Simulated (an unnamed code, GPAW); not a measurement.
# Accuracy in the optics of ZrS2 (model structure)

Settings are changed, step by step, from a base run on ZrS2 (model structure). The structure is a model built here, which may or may not match a known phase. The cell is first relaxed with the unnamed code.

Calculated with GPAW 26.7.0; DFT, LDA, plane-wave PAW (GPAW data sets), scalar-relativistic, RPA, optical limit.

## Step 1: The starting structure

The cell holds 3 atoms: 1 Zr and 2 S. Its edges and angles: a = 3.536 Å, b = 3.536 Å, c = 29.703 Å, α = 90.0°, β = 90.0°, γ = 120.0°. All Ti replaced by Zr in a single layer of TiS2. Vacuum lies along c. The height across the vacuum is the one that the program set for its solve, not the one typed.

## Step 2: Relaxation

Spectra hang on bond lengths, so the cell is first brought to its minimum.

This step: DFT, LDA, plane-wave PAW, default files, scalar-relativistic, relaxation (unnamed code).

The input, input.yaml:

```yaml
crystal:
  lattice:
    - [3.5364918917, 2.9e-09, 0.0]
    - [-1.7682459484, 3.0626918171, 0.0]
    - [0.0, 0.0, 18.8475]
  atoms:
    - { symbol: Zr, position: [0.0, 0.0, 0.5] }
    - { symbol: S, position: [0.3333333333, 0.6666666667, 0.42170327] }
    - { symbol: S, position: [0.6666666667, 0.3333333333, 0.57829673] }
  periodic: [true, true, false]
kpoints:
  mp_grid: { grid: [7, 7, 1] }
scf:
  occupations: { method: fermi_dirac, width: 0.05 }
hamiltonian:
  xc: lda
output:
  forces: true
  stress: true
relax:
  f_tol: 0.02
  max_steps: 50
  cell: {}
```

Started as:

```bash
$ dft run input.yaml --threads 1 --pin off --max-ram 4096MiB --backend cpu --events-out ev --progress --plain --runs-dir out
```

Numbers of over 12 decimals in the logs are rounded to 6 here.

What it wrote:

```text
[...]
F+E_penalty+E_count = -5821.12278108 eV   max|allowed force component| = 7.887e-4 eV/Å   (the final SCF, on the basis selected at the relaxed cell)
  cell:  # Å, volume = 334.8464 Å³
    - [3.607936, 2.9812784801368472e-9, 0]
    - [-1.803968, 3.124564, 0]
    - [0, 0, 29.702790]
  atoms:
    - { symbol: Zr, position: [0, 0, 0.317268] }
    - { symbol: S, position: [0.333333, 0.666667, 0.268808] }
    - { symbol: S, position: [0.666667, 0.333333, 0.365728] }
[key lines of the parts left out:]
SCF converged after 5 iterations
Free energy (F): -5821.122781 eV
Fermi energy:    -6.022087 eV
P = ½ c Tr σ = 0.0002 N/m
```

Run time: 24 s. Hardware: 1 thread of AMD EPYC 7R43, shared host; peak memory 0.47 GiB.

With the open boundary the program solves in a cell lengthened to 29.7 Å along the normal; volumes below are of that cell.

The steps of the relaxation:

| step | energy less that of the first step (eV) | largest force component (eV/Å) | volume (Å³) |
| --- | --- | --- | --- |
| 1 | 0.0000 | 0.0300 | 321.72 |
| 2 | -0.0256 | 0.1407 | 336.38 |
| 3 | -0.0243 | 0.1900 | 336.17 |
| 4 | -0.0276 | 0.0062 | 335.40 |
| 5 | -0.0277 | 0.0006 | 334.85 |
| 6* | -0.0281 | 0.0008 | 334.85 |

Relaxation steps marked * repeat the geometry before them on a plane-wave basis chosen anew for their cell, so energy and pressure can jump there. Relaxation step 3 was tried and not accepted.

Forces are held to the 12 operations that the run works with; a distortion that breaks them can't arise in this run.

| cell as run | before | after | change |
| --- | --- | --- | --- |
| a (Å) | 3.536 | 3.608 | +2.0 % |
| b (Å) | 3.536 | 3.608 | +2.0 % |

The atoms that moved most (Å, along periodic axes as changes of fractional coordinates times the final cell, across vacuum about the mean position):

| atom | dx | dy | dz | length |
| --- | --- | --- | --- | --- |
| S3 | 0.000 | 0.000 | -0.036 | 0.036 |
| S2 | 0.000 | 0.000 | 0.036 | 0.036 |

Final coordinates:

```xyz
3
Lattice="3.6079 0.0000 0.0000 -1.8040 3.1246 0.0000 0.0000 0.0000 29.7028" Properties=species:S:1:pos:R:3
Zr    0.0000    0.0000    9.4238
S     0.0000    2.0830    7.9844
S     1.8040    1.0415   10.8631
```

The relaxation ends with a largest force component of 7.9e-4 eV/Å.

## Step 3: Ground state

First the ground state: is it a metal or has it a gap?

This step: DFT, LDA, plane-wave PAW (GPAW data sets), scalar-relativistic, ground state (GPAW 26.7.0).

The cell differs from the one that the last finished run ended in (c 29.703 → 18.848 Å).

The input, gs.py:

```python
from ase import Atoms
from ase.dft.bandgap import bandgap
from gpaw import GPAW, PW, FermiDirac

atoms = Atoms(['Zr', 'S', 'S'],
              cell=[[3.607936211612, 0.000000003001, 0.000000000000],
                    [-1.803968108405, 3.124564412989, 0.000000000000],
                    [0.000000000000, 0.000000000000, 18.847500000000]],
              scaled_positions=[[1.000000000000, 1.000000000000, 0.500000000000],
                                [0.333333333333, 0.666666666667, 0.423629261300],
                                [0.666666666667, 0.333333333333, 0.576370738700]],
              pbc=[True, True, False])
atoms.calc = GPAW(mode=PW(500), xc='LDA', kpts={'size': (7, 7, 1), 'gamma': True},
                  occupations=FermiDirac(0.05), maxiter=150, txt='gs.txt')
print('energy (eV)', atoms.get_potential_energy())
print('Fermi level (eV)', atoms.calc.get_fermi_level())
print('valence electrons', atoms.calc.get_number_of_electrons())
print('gap (eV)', bandgap(atoms.calc, output=None)[0])
print('direct gap (eV)', bandgap(atoms.calc, direct=True, output=None)[0])
atoms.calc.write('gs.gpw')
```

Started as:

```bash
$ OMP_NUM_THREADS=1 python gs.py
```

What it wrote:

```text
__  _  _
 | _ |_)|_||  |
 |__||  | ||/\| - 26.7.0

Versions:
  Python: 3.12.14
  ASE:    3.29.0
  Numpy:  2.5.5
  Scipy:  1.18.1
  Libxc:  7.0.0

Input parameters:
  mode=PW(ecut=500.0),
  kpts=MonkhorstPack(size=(7, 7, 1), gamma=True),
  maxiter=150,
  occupations=Occupations(name='fermi-dirac', width=0.05, fixmagmom=False),
  xc=XC(name='LDA')

Diagonalizing LCAO Hamiltonian
Converting LCAO to pw mode

[...]
|         17 |         2.638 |     0.000 |
|         18 |         3.124 |     0.000 |

Gap: 1.010 eV
Transition (v -> c):
  (s=0, k=0, n=11, [0.00, 0.00, 0.00]) -> (s=0, k=5, n=12, [0.43, 0.00, 0.00])
Direct/indirect transitions are different
Direct gap: 1.560 eV
Transition at: (s=0, k=0, n=11, [0.00, 0.00, 0.00])
vacuum-level: 3.613  # V

--- standard output ---
energy (eV) -22.172824
Fermi level (eV) -2.413593
valence electrons 24.0
gap (eV) 1.009503
direct gap (eV) 1.560058
[key lines of the parts left out:]
Converged in 10 steps
Free energy:     -22.172827
dipole moment: (-19.780290, 11.420157, 0.000006)  # |e|*Ang
```

Read-outs, printed or worked out from the files:

```
energy                 : -22.17 eV
Fermi energy           : -2.414 eV
gap on the k-mesh      : 1.010 eV
direct gap on the mesh : 1.560 eV
electrons              : 24
```

There is a gap, 1.01 eV on this mesh (points off the mesh can give less), so no carriers' term is needed.

## Step 4: Bands for the response

The response needs many more empty bands than the density does.

This step: DFT, LDA, plane-wave PAW (GPAW data sets), scalar-relativistic, bands at fixed density (GPAW 26.7.0).

The input, nscf.py:

```python
from ase.dft.bandgap import bandgap
from gpaw import GPAW, FermiDirac

calc = GPAW('gs.gpw').fixed_density(kpts={'size': (18, 18, 1), 'gamma': True}, nbands=55, convergence={'bands': 49},
                                    occupations=FermiDirac(0.001), txt='nscf.txt')
print('gap (eV)', bandgap(calc, output=None)[0])
print('direct gap (eV)', bandgap(calc, direct=True, output=None)[0])
print('top band over the Fermi level (eV)', min(calc.get_eigenvalues(kpt=k)[48] for k in range(len(calc.get_ibz_k_points()))) - calc.get_fermi_level())
calc.write('full.gpw', mode='all')
```

Started as:

```bash
$ OMP_NUM_THREADS=1 python nscf.py
```

What it wrote:

```text
Diagonalizing LCAO Hamiltonian
Converting LCAO to pw mode
convergence criteria:
- Maximum integral of absolute [eigenst]ate change: 4e-08 eV^2 / valence electron
maximum number of iterations: 150

SCF iterations
|iter     |      energy | eigst |  dens |
|iter:   1||             | +3.53 |       |
|iter:   2||             | +2.17 |       |
|iter:   3||             | +1.33 |       |
[...]
|iter:  15||             | -6.92 |       |
|iter:  16||             | -7.28 |       |
|iter:  17||             | -7.66c|       |
SCF steps: 17
  __  _  _
 | _ |_)|_||  |
 |__||  | ||/\| - 26.7.0

Versions:
  Python: 3.12.14
  ASE:    3.29.0
  Numpy:  2.5.5
  Scipy:  1.18.1
  Libxc:  7.0.0

Input parameters:
  mode=PW(ecut=500.0),
  convergence={'bands': 49},
  gpts=array([20, 20, 98]),
  kpts=MonkhorstPack(size=(18, 18, 1), gamma=True),
  maxiter=150,
  nbands=55,
  occupations=Occupations(name='fermi-dirac', width=0.001, fixmagmom=False),
  parallel={},
  xc=XC(name='LDA')

--- standard output ---
gap (eV) 0.970823
direct gap (eV) 1.560058
top band over the Fermi level (eV) 18.107393
```

This step gave:

* gap on the k-mesh: 0.9708 eV

## Step 5: Dielectric function, RPA

Local fields let the induced charge screen the field inside the cell, which as a rule lowers ε, most along directions where the density is uneven.

This step: DFT, LDA, plane-wave PAW (GPAW data sets), scalar-relativistic, RPA, optical limit (GPAW 26.7.0).

The input, df.py:

```python
from gpaw.response.df import DielectricFunction

df = DielectricFunction('full.gpw', frequencies={'type': 'nonlinear', 'domega0': 0.03, 'omega2': 8},
                        ecut=50,
                        eta=0.15,
                        nbands=49,
                        truncation='2D',
                        txt='df.txt')
for direction in ['x', 'z']:
    df.get_polarizability(xc='RPA', direction=direction, filename=f'df_{direction}.csv')
```

Started as:

```bash
$ OMP_NUM_THREADS=1 python df.py
```

What it wrote:

```text
Using integrator: PointIntegrator
NonLinearFrequencyDescriptor(from 0.000 to 70.275 eV, 506 points)
Nonperiodic BCs:  [False False  True]
Using integrator: PointIntegrator
NonLinearFrequencyDescriptor(from 0.000 to 70.275 eV, 506 points)
Nonperiodic BCs:  [False False  True]

Calculating chi0 body with:
    Ground state adapter containing:
    Number of spins: 1
    Number of kpoints: 324
    Number of irreducible kpoints: 37
    Number of completely occupied states: 12
    Number of partially occupied states: 12

    Linear response parametrization:
    q_c: [0.0, 0.0, 0.0]
[...]
Calculating chi0 optical extensions with:
    Ground state adapter containing:
    Number of spins: 1
    Number of kpoints: 324
    Number of irreducible kpoints: 37
    Number of completely occupied states: 12
    Number of partially occupied states: 12

    Linear response parametrization:
    Number of frequency points: 506
    Planewave cutoff: 50.0
    Number of bands: 49
    Number of planewaves: 165
    Broadening (eta): 0.15
Integrating chi0 head and wings.

Symmetries of q_c:
    Direct symmetries (Uq -> q): 12
    Indirect symmetries (TUq -> q): 0
In total 12 allowed symmetries.

37 groups of equivalent kpoints. 88.580247% reduction.

Integral kind: spectral function wings
```

Read-outs, printed or worked out from the files:

- static polarisability along x: 4.755 Å
- strongest absorbance peak: 5.763 eV
- peak absorbance: 15.11 %

The absorbance of the free sheet, E ∥ x has structure finer than the step of the table below, so its rows give means over 0.5 eV, whole bins alone (the curve runs from 0 to 15.0 eV). Peaks (eV: height): 2.36: 10.8, 5.77: 15.1, 9.55: 9.59, 13.17: 6.14.

Values under the direct gap are tails of Lorentzian lines. The absorbance of the free sheet, E ∥ x by photon energy; means over each step:

| photon energy (eV) | absorbance of the free sheet, E ∥ x (%) |
| --- | --- |
| 0.5 | 0.0368 |
| 1.0 | 0.216 |
| 1.5 | 1.58 |
| 2.0 | 7.01 |
| 2.5 | 9.22 |
| 3.0 | 4.94 |
| 3.5 | 3.46 |
| 4.0 | 5.28 |
| 4.5 | 7.21 |
| 5.0 | 10.4 |
| 5.5 | 13.0 |
| 6.0 | 14.5 |
| 6.5 | 13.2 |
| 7.0 | 9.60 |
| 7.5 | 7.36 |
| 8.0 | 7.32 |
| 8.5 | 7.60 |
| 9.0 | 7.82 |
| 9.5 | 8.84 |
| 10.0 | 7.56 |
| 10.5 | 7.11 |
| 11.0 | 5.46 |
| 11.5 | 4.66 |
| 12.0 | 4.39 |
| 12.5 | 4.58 |
| 13.0 | 5.72 |
| 13.5 | 5.70 |
| 14.0 | 5.58 |
| 14.5 | 5.43 |

## Step 6: Local-field cutoff, 15 eV

The size of the dielectric matrix is changed.

The input, df.py:

```python
from gpaw.response.df import DielectricFunction

df = DielectricFunction('full.gpw', frequencies={'type': 'nonlinear', 'domega0': 0.03, 'omega2': 8},
                        ecut=15,
                        eta=0.15,
                        nbands=49,
                        truncation='2D',
                        txt='df.txt')
for direction in ['z']:
    df.get_polarizability(xc='RPA', direction=direction, filename=f'df_{direction}.csv')
```

Started as:

```bash
$ OMP_NUM_THREADS=1 python df.py
```

What it wrote:

```text
Using integrator: PointIntegrator
NonLinearFrequencyDescriptor(from 0.000 to 70.275 eV, 506 points)
Nonperiodic BCs:  [False False  True]
Using integrator: PointIntegrator
NonLinearFrequencyDescriptor(from 0.000 to 70.275 eV, 506 points)
Nonperiodic BCs:  [False False  True]

Calculating chi0 body with:
    Ground state adapter containing:
    Number of spins: 1
    Number of kpoints: 324
    Number of irreducible kpoints: 37
    Number of completely occupied states: 12
    Number of partially occupied states: 12

    Linear response parametrization:
    q_c: [0.0, 0.0, 0.0]
[...]
Calculating chi0 optical extensions with:
    Ground state adapter containing:
    Number of spins: 1
    Number of kpoints: 324
    Number of irreducible kpoints: 37
    Number of completely occupied states: 12
    Number of partially occupied states: 12

    Linear response parametrization:
    Number of frequency points: 506
    Planewave cutoff: 15.0
    Number of bands: 49
    Number of planewaves: 11
    Broadening (eta): 0.15
Integrating chi0 head and wings.

Symmetries of q_c:
    Direct symmetries (Uq -> q): 12
    Indirect symmetries (TUq -> q): 0
In total 12 allowed symmetries.

37 groups of equivalent kpoints. 88.580247% reduction.

Integral kind: spectral function wings
```

The local-field cutoff is low, so local fields may not be converged.

The Im polarisability per area has structure finer than the step of the table below, so its rows give means over 0.5 eV, whole bins alone (the curve runs from 0 to 15.0 eV). Peaks (eV: height): base run 12.34: 0.303, 13.77: 0.252; local-field cutoff, 15 eV 11.87: 0.202, 13.69: 0.206.

The runs together. Table of Im polarisability per area by photon energy; means over each step:

| photon energy (eV) | base run (Å) | local-field cutoff, 15 eV (Å) |
| --- | --- | --- |
| 0.5 | 2.6e-4 | 2.9e-4 |
| 1.0 | 5.6e-4 | 6.5e-4 |
| 1.5 | 0.00103 | 0.00128 |
| 2.0 | 0.00274 | 0.00411 |
| 2.5 | 0.00713 | 0.0106 |
| 3.0 | 0.00765 | 0.0103 |
| 3.5 | 0.0166 | 0.0212 |
| 4.0 | 0.0155 | 0.0183 |
| 4.5 | 0.0121 | 0.0135 |
| 5.0 | 0.0140 | 0.0149 |
| 5.5 | 0.0174 | 0.0171 |
| 6.0 | 0.0171 | 0.0167 |
| 6.5 | 0.0385 | 0.0351 |
| 7.0 | 0.0492 | 0.0449 |
| 7.5 | 0.0482 | 0.0494 |
| 8.0 | 0.0534 | 0.0503 |
| 8.5 | 0.0664 | 0.0595 |
| 9.0 | 0.0693 | 0.0617 |
| 9.5 | 0.0568 | 0.0497 |
| 10.0 | 0.0714 | 0.0652 |
| 10.5 | 0.107 | 0.0975 |
| 11.0 | 0.124 | 0.114 |
| 11.5 | 0.168 | 0.164 |
| 12.0 | 0.252 | 0.193 |
| 12.5 | 0.272 | 0.166 |
| 13.0 | 0.215 | 0.151 |
| 13.5 | 0.233 | 0.189 |
| 14.0 | 0.221 | 0.173 |
| 14.5 | 0.186 | 0.155 |

## Step 7: Tetrahedron sum

Another way to do the sum over the zone.

The input, df.py:

```python
from gpaw.response.df import DielectricFunction

df = DielectricFunction('full.gpw', frequencies={'type': 'nonlinear', 'domega0': 0.03, 'omega2': 8},
                        ecut=50,
                        eta=0.15,
                        nbands=49,
                        truncation='2D',
                        integrationmode='tetrahedron integration',
                        txt='df.txt')
for direction in ['x']:
    df.get_polarizability(xc='RPA', direction=direction, filename=f'df_{direction}.csv')
```

Started as:

```bash
$ OMP_NUM_THREADS=1 python df.py
```

What it wrote:

```text
Using integrator: TetrahedronIntegrator
NonLinearFrequencyDescriptor(from 0.000 to 70.275 eV, 506 points)
Nonperiodic BCs:  [False False  True]
Using integrator: TetrahedronIntegrator
NonLinearFrequencyDescriptor(from 0.000 to 70.275 eV, 506 points)
Nonperiodic BCs:  [False False  True]

Calculating chi0 body with:
    Ground state adapter containing:
    Number of spins: 1
    Number of kpoints: 324
    Number of irreducible kpoints: 37
    Number of completely occupied states: 12
    Number of partially occupied states: 12

    Linear response parametrization:
[...]
37 groups of equivalent kpoints. 88.580247% reduction.

Calculating chi0 optical extensions with:
    Ground state adapter containing:
    Number of spins: 1
    Number of kpoints: 324
    Number of irreducible kpoints: 37
    Number of completely occupied states: 12
    Number of partially occupied states: 12

    Linear response parametrization:
    Number of frequency points: 506
    Planewave cutoff: 50.0
    Number of bands: 49
    Number of planewaves: 165
    Broadening (eta): 0.15
Integrating chi0 head and wings.

Symmetries of q_c:
    Direct symmetries (Uq -> q): 12
    Indirect symmetries (TUq -> q): 0
In total 12 allowed symmetries.

37 groups of equivalent kpoints. 88.580247% reduction.
```

Numbers from this step:

* static polarisability along x: 4.328 Å
* strongest absorbance peak: 5.904 eV
* peak absorbance: 15.75 %

The tetrahedron sum gives smoother curves; where it departs from the point sum, at least one of the two isn't converged on this mesh.

The absorbance of the free sheet has structure finer than the step of the table below, so its rows give means over 0.5 eV, whole bins alone (the curve runs from 0 to 15.0 eV). Peaks (eV: height): base run 2.36: 10.8, 5.77: 15.1, 9.55: 9.59, 13.17: 6.14; tetrahedron sum 2.39: 9.35, 5.92: 15.7, 9.55: 8.53.

The runs together. Table of absorbance of the free sheet by photon energy; means over each step:

| photon energy (eV) | base run (%) | tetrahedron sum (%) |
| --- | --- | --- |
| 0.5 | 0.0368 | 0.0290 |
| 1.0 | 0.216 | 0.163 |
| 1.5 | 1.58 | 1.16 |
| 2.0 | 7.01 | 5.04 |
| 2.5 | 9.22 | 8.37 |
| 3.0 | 4.94 | 5.48 |
| 3.5 | 3.46 | 4.07 |
| 4.0 | 5.28 | 5.72 |
| 4.5 | 7.21 | 6.81 |
| 5.0 | 10.4 | 10.1 |
| 5.5 | 13.0 | 13.7 |
| 6.0 | 14.5 | 15.2 |
| 6.5 | 13.2 | 13.4 |
| 7.0 | 9.60 | 9.80 |
| 7.5 | 7.36 | 7.70 |
| 8.0 | 7.32 | 6.83 |
| 8.5 | 7.60 | 6.64 |
| 9.0 | 7.82 | 6.84 |
| 9.5 | 8.84 | 8.09 |
| 10.0 | 7.56 | 7.54 |
| 10.5 | 7.11 | 7.22 |
| 11.0 | 5.46 | 5.76 |
| 11.5 | 4.66 | 4.74 |
| 12.0 | 4.39 | 4.38 |
| 12.5 | 4.58 | 4.63 |
| 13.0 | 5.72 | 5.60 |
| 13.5 | 5.70 | 5.84 |
| 14.0 | 5.58 | 5.80 |
| 14.5 | 5.43 | 5.52 |

The static polarisability goes from 4.75 to 4.33 Å and the strongest peak goes from 5.76 to 5.90 eV.

[end of part 1 of 2]

[Machine, clock and banner lines and Python warnings are left out of the logs.]

[Logs are printed without paths, hosts, clocks, repeated set-up lines and the standing remarks that a program may print on its own settings, such as how far it seeks lower states.]

[Hosts, paths, dates, database ids (printed as entryN), source tags and the programs' standing remarks are cut or masked in the printed files.]
